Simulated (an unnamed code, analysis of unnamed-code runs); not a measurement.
# Charge state 0 of B_Al in AlN (P6_3mc), part 2 of 2

Wanted: the geometry of B_Al at charge 0 in AlN (P6_3mc), and the states that it brings. We take a cell of 72 host atoms with 1 Al taken out and 1 B put in.

unnamed code; plane-wave PAW DFT, PBE; relaxation and single points of a defect supercell.

So far: Starting point; Relaxation, PBE.

**3. Levels and charges at this geometry**

Level of this step: plane-wave PAW DFT, PBE; single point of a neutral defect supercell on the structure relaxed with PBE; PAW set soft_1 (unnamed code).

Defect states can disperse in a cell of this size, so the energy is taken again at a 2×2×2 shifted mesh, on the relaxed structure. This run also reports how far each state near the gap is spread.

The sampling is now a 2×2×2 shifted mesh.

Contents of q0.point/input.yaml:

```yaml
crystal:
  checkpoint: "../q0.relax_smeared.run"
  host: checkpoint
basis:
  ecutwfc: 420
  xc_grid: 2
hamiltonian:
  xc: pbe
  pseudopotentials: { kind: paw, paw: { folder: soft_1 } }
kpoints:
  mp_grid: { grid: [2, 2, 2], shift: [0.5, 0.5, 0.5] }
scf:
  occupations: { method: fermi_dirac, width: 0.01 }
  max_iter: 80
output:
  forces: true
  eigenvalues: true
  charged_corrections:
    epsilon: [4.49, 4.49, 4.72]
    static_epsilon: [8.15, 8.15, 9.65]
    defect_position: [0.444444, 0.555556, 0.499618]
  eigenstates: { localisation: true }
  populations: true
  band_densities: [{ bands: [v1, v1] }, { bands: [c1, c1] }]
  write_density: true
  write_potential: true
  volumetric_format: npy
checkpoint:
  read: "../q0.relax_smeared.run"
  write: "../q0.point.run"
  compress: false
  write_wavefunctions: false
  write_every: 100000
```

The run is started by

```bash
$ dft run input.yaml --threads 4 --pin off --max-ram 7536MiB --backend cpu --events-out ev --progress --plain --runs-dir out
```

Numbers of over 12 decimals in the logs are rounded to 6 here.

The log of the run:

```text
[...]
crystal.checkpoint: the structure is that of <dir>, a `relax` run, at its step 6: its result, under pbe at a charge of 0 e; 72 atoms read, 0 with a starting moment; crystal.structure_sha256 for this input is
[...]
Crystal: 72 atoms, lattice volume = 766.132 Å³
Basis set: ecut = 420 eV, 14913 PW (Γ), exchange–correlation on 128×128×144 points (8 copies of the dense FFT grid, shifted against one another)
Bands: 216, of which v1, the nominal top of the filled ones, is band 144 counted from 1 (143 counted from 0)
Symmetry: 1 space group operations
[...]
k-points: 4 of 8 (time reversal used)
[...]
SCF iter   7: F=-32889.428640 eV  HF=-32889.428640 eV  |F-HF|=1.05e-8  |Δ(HF+E_count)|=   2.66e-7  Δρ=2.90e-6  dr2=5.88e-8  ethr=3.47e-11  ⟨swp⟩=12.2  Hψ=5372  notcnv=0
SCF 1 converged in 7 iterations: F = -32889.428640 eV  dr2 = 5.88e-8
[...]
SCF converged after 7 iterations
Free energy (F): -32889.428640 eV
[...]
Internal energy: -32889.428640 eV  (E = F + TS)
E sigma→0 (E₀):  -32889.428640 eV
Fermi energy:    9.088057 eV
[...]
--- Forces (eV/Å), atoms counted from 1 ---
  atom   1  Al     0.00208858    -0.00779677     0.06205537
  atom   2  Al    -0.02016528    -0.00131803     0.06034441
  [... 8 atoms left out ...]
  atom  11  N      0.04695988     0.01958334    -0.12412978
  [... 1 atom left out ...]
  atom  13  Al     0.01287440     0.00257322     0.06926018
  [... 19 atoms left out ...]
  atom  33  Al     0.01639164    -0.00924916     0.08549685
  atom  34  B     -0.00285816    -0.00193898     0.07143128
  atom  35  N     -0.04485025     0.02480723    -0.12327000
  [... 1 atom left out ...]
  atom  37  Al    -0.01070144     0.00380219     0.07250522
  [... 2 atoms left out ...]
  atom  40  N     -0.00091197     0.00273264     0.03284925
  atom  41  Al    -0.00006556     0.02041572     0.08338417
  [... 1 atom left out ...]
  atom  43  N      0.00414529    -0.05264496    -0.12614720
  [... 1 atom left out ...]
  atom  45  Al     0.00285549    -0.00966205     0.06909774
  [... 27 atoms left out ...]
  max |Σ_I F_I| component: 1.82e-4 eV/Å
--- Band table (eV) ---
[...]
[... further k-points left out ...]
--- Löwdin populations: 72 sites ---
  site symbol       q [e]
     0     Al      1.9302
     1     Al      1.9342
  [... 8 atoms left out ...]
    10      N      5.8120
  [... 1 atom left out ...]
    12     Al      1.9295
  [... 19 atoms left out ...]
    32     Al      1.9386
    33      B      2.6742
    34      N      5.8119
  [... 1 atom left out ...]
    36     Al      1.9295
  [... 2 atoms left out ...]
    39      N      5.8200
    40     Al      1.9385
  [... 1 atom left out ...]
    42      N      5.8119
  [... 1 atom left out ...]
    44     Al      1.9295
  [... 27 atoms left out ...]
  spilling = 0.007498 (of n_electrons = 288.000000)
--- Band densities, each state counted as filled ---
  window                                       electrons  max residual (eV)  cut levels
  bands: [v1, v1]                               2.000000             1.5e-9           0
  bands: [c1, c1]                               2.000000             2.7e-4           0
```

Elapsed: 37 s, on 4 threads of Arm Neoverse V2, shared host; peak memory 3.1 GiB.

Reading the cycles: dr2 is the Hartree energy of the density residual (eV), the measure of convergence; HF is the Harris–Foulkes estimate of the energy, which meets the free energy F at convergence.

Under PBE at a 2×2×2 shifted mesh the largest force component on this structure is 0.13 eV/Å, so it isn't at rest in these settings.

From eigenstates.tsv, first k-point; energies on the run's zero. The participation number counts the atoms that a state is spread over, of 72; bands count from 0.

```
spin  band  energy (eV)  occupation  participation  largest share on  share
both   138        6.338        2.00           39.5               N40   0.07
both   139        6.375        2.00           37.5               N35   0.07
both   140        6.536        2.00           43.2               N19   0.04
both   141        6.565        2.00           38.6               N35   0.06
both   142        6.575        2.00           34.7               N43   0.06
both   143        6.693        2.00           44.2               N35   0.04
both   144       11.881        0.00           51.1               N35   0.04
both   145       12.003        0.00           64.3              Al41   0.03
both   146       12.070        0.00           64.9              Al30   0.03
both   147       12.339        0.00           65.4              Al30   0.03
both   148       12.356        0.00           61.1              Al10   0.04
```

Under PBE at the first k-point of a 2×2×2 shifted mesh, the highest filled state is spread over 44 of 72 atoms, and the lowest empty one, 5.19 eV above it, is spread over 51 of 72 atoms.

Valence electrons by atom (Löwdin), nearest atoms first, with the excess over far atoms of the same element, which can also hold differences between inequivalent host sites (the log counts sites from 0):

```
atom  distance from the centre (Å)  electrons  excess
 B34                          0.03      2.674       -
 N35                          1.69      5.812  -0.196
 N43                          1.69      5.812  -0.196
 N11                          1.69      5.812  -0.196
 N40                          1.69      5.820  -0.188
Al37                          3.02      1.929  -0.001
Al45                          3.02      1.930  -0.001
Al13                          3.02      1.929  -0.001
```

Smooth density of the highest filled band in the ac plane at fractional y = 0.556, through the centre, with atoms of Al and N and B within 0.45 Å of it.

Values in units of 1e-2 Å⁻³, 13 rows by 16 columns, each cell a mean:
```
0.1 0.0 0.0 0.1 0.2 0.1 0.0 0.0 0.1 0.2 0.1 0.0 0.0 0.0 0.1 0.1
0.1 0.0 0.0 0.1 0.1 0.1 0.0 0.0 0.0 0.1 0.1 0.0 0.0 0.0 0.1 0.2
0.1 0.5 0.4 0.1 0.0 0.1 0.2 0.3 0.1 0.0 0.0 0.2 0.6 0.3 0.1 0.0
0.5 3.2 2.5 0.4 0.0 0.3 1.7 2.9 0.7 0.1 0.1 0.9 3.8 1.6 0.2 0.1
0.4 3.0 2.7 0.3 0.0 0.2 2.5 5.1 1.0 0.1 0.1 0.9 4.0 1.4 0.1 0.0
0.1 0.5 0.4 0.1 0.1 0.1 0.8 1.5 0.3 0.1 0.1 0.2 0.6 0.3 0.0 0.0
0.1 0.0 0.0 0.2 0.4 0.2 0.1 0.2 0.2 0.4 0.3 0.1 0.0 0.0 0.2 0.2
0.0 0.0 0.0 0.1 0.3 0.2 0.1 0.0 0.2 0.4 0.2 0.1 0.0 0.0 0.1 0.1
0.0 0.1 0.1 0.1 0.2 0.1 0.1 0.1 0.1 0.2 0.1 0.0 0.1 0.0 0.1 0.1
0.2 1.5 1.5 0.2 0.0 0.2 1.5 2.8 0.6 0.1 0.1 0.6 2.2 0.8 0.1 0.0
0.3 2.7 2.3 0.2 0.0 0.2 2.4 5.4 0.8 0.1 0.1 0.8 3.7 1.1 0.1 0.0
0.2 1.2 1.0 0.1 0.0 0.2 1.5 2.7 0.6 0.0 0.0 0.5 1.5 0.6 0.1 0.0
0.1 0.1 0.1 0.1 0.1 0.1 0.1 0.2 0.1 0.1 0.1 0.1 0.1 0.1 0.1 0.1
```
Columns run along a (9.4 Å), rows up along c (10.0 Å). Atoms in or near the plane, at fractional coordinates: Al at (0.12, 0.50), N at (0.11, 0.19), Al at (0.11, 0.00), N at (0.11, 0.69), B at (0.44, 0.50), N at (0.44, 0.19), Al at (0.44, 0.00), N at (0.44, 0.67), Al at (0.77, 0.50), N at (0.78, 0.19), Al at (0.78, 0.00), N at (0.78, 0.69).

Smooth density of the lowest empty band in the ac plane at fractional y = 0.556, through the centre, with atoms of Al and N and B within 0.45 Å of it.

Ten steps, logarithmic in the rise over the least value, from '0' (0.02 × 1e-2 Å⁻³) to '9' (2.77 × 1e-2 Å⁻³), each cell a mean:
```
12212222221110000122123211
13332111023442000023332100
23443212345554210123333212
33333345566655433333333333
32212456665544554322123444
22442356653322344323431343
16876234436875222146874122
37886211147996201047885111
24665100025654001025653122
32222111222344311011212333
33332212356677520012223333
33332123468899622212223322
34543144368999635423443321
46775234257997435335654221
46776312246776312246664211
45665432334554312345554333
43333343332223333333223444
23564233311321222224653343
27997312125764111158985222
26887311026775111158985111
23564222214653122235652233
44333344332221233332334454
55434444443112233443345555
44223443442001212332134444
```
Columns run along a (9.4 Å), rows up along c (10.0 Å). Atoms in or near the plane, at fractional coordinates: Al at (0.12, 0.50), N at (0.11, 0.19), Al at (0.11, 0.00), N at (0.11, 0.69), B at (0.44, 0.50), N at (0.44, 0.19), Al at (0.44, 0.00), N at (0.44, 0.67), Al at (0.77, 0.50), N at (0.78, 0.19), Al at (0.78, 0.00), N at (0.78, 0.69).

Valence density in the ac plane at fractional y = 0.556, through the centre, with atoms of Al and N and B within 0.45 Å of it. It is the smooth field of the valence electrons, not physical close to the nuclei.

Ten even steps from '0' (0.1 e/Å³) to '9' (3.4 e/Å³), each cell a mean:
```
00000011100000011000000111
00000011100000011000000011
00000000000000000000000000
00000000000000000000000000
00000000000000000000000000
01221000000110000012321000
14885100013542100026862000
14996100026994100038983000
02553100014873000014641000
00111000002331000001110000
00000000001211000000000000
00000000011111100000000000
00000011111111111100000011
00000011110000111000000011
00000000000000000000000000
00000000000000000000000000
00000000000000000000000000
01232100001221000012321000
13885100015873100137962000
14896100016994100038972000
02453100013652000014531000
00111000001210000001110000
00000000000000000000000000
00000000000000000000000000
```
Columns run along a (9.4 Å), rows up along c (10.0 Å). Atoms in or near the plane, at fractional coordinates: Al at (0.12, 0.50), N at (0.11, 0.19), Al at (0.11, 0.00), N at (0.11, 0.69), B at (0.44, 0.50), N at (0.44, 0.19), Al at (0.44, 0.00), N at (0.44, 0.67), Al at (0.77, 0.50), N at (0.78, 0.19), Al at (0.78, 0.00), N at (0.78, 0.69).

From the caveats of place-levels on the PBE run of this state at a 2×2×2 shifted mesh, each cut to its opening words:

- charge 0: its displacements don't fall off away from the defect: farther atoms stand 0.012 Å off the host's places

**4. Outcome**

* charge: 0
* total moment: none, the run has no spin polarisation
* energy gained in the first finished relaxation of this state as set up: 2.90 eV, from the randomly displaced start
* largest displacement from the ideal sites: 0.22 Å
* neighbours of B34: N 1.66, N 1.70, N 1.70, N 1.70, Al 2.99, Al 2.99, Al 2.99 Å
* move of B34 off its site: 0.04 Å
* highest filled state at the first k-point: spread over 44 of 72 atoms
* lowest empty state at the first k-point: 5.19 eV above it, spread over 51 of 72 atoms

What this shows: At charge 0 the cell relaxes by 2.90 eV from its start (a figure that depends in part on that start) in its first finished relaxation; after the last one (PBE) atoms stand up to 0.22 Å from the ideal sites; at the first k-point the highest filled state is spread over 44 of 72 atoms and the lowest empty one lies 5.19 eV above it. place-levels (PBE) holds charge 0 at 0 μB, and puts (+1/0) at -0.03 eV (with band filling) above the valence top, with a gap of 4.02 eV. The energy fell by 2.899 eV from the randomly displaced start; against the sites as typed, N40 ends farthest off, by 0.22 Å, once the mean shift is taken out. Limits: PBE makes the gap too small and tends to spread out bound carriers; force components of up to 0.13 eV/Å remain in a run at the final settings.

[Logs are printed without paths, hosts, clocks, repeated set-up lines and the standing remarks that a program may print on its own settings, such as how far it seeks lower states.]

[Hosts, paths, dates, database ids (printed as entryN), source tags and the programs' standing remarks are cut or masked in the printed files.]

[A defect's name tells the site on which it was built; relaxed atoms can leave that site.]

[For some hosts the program warned that the k-mesh of the response run may be too coarse for force constants and the static dielectric constant; such warnings are not shown here.]
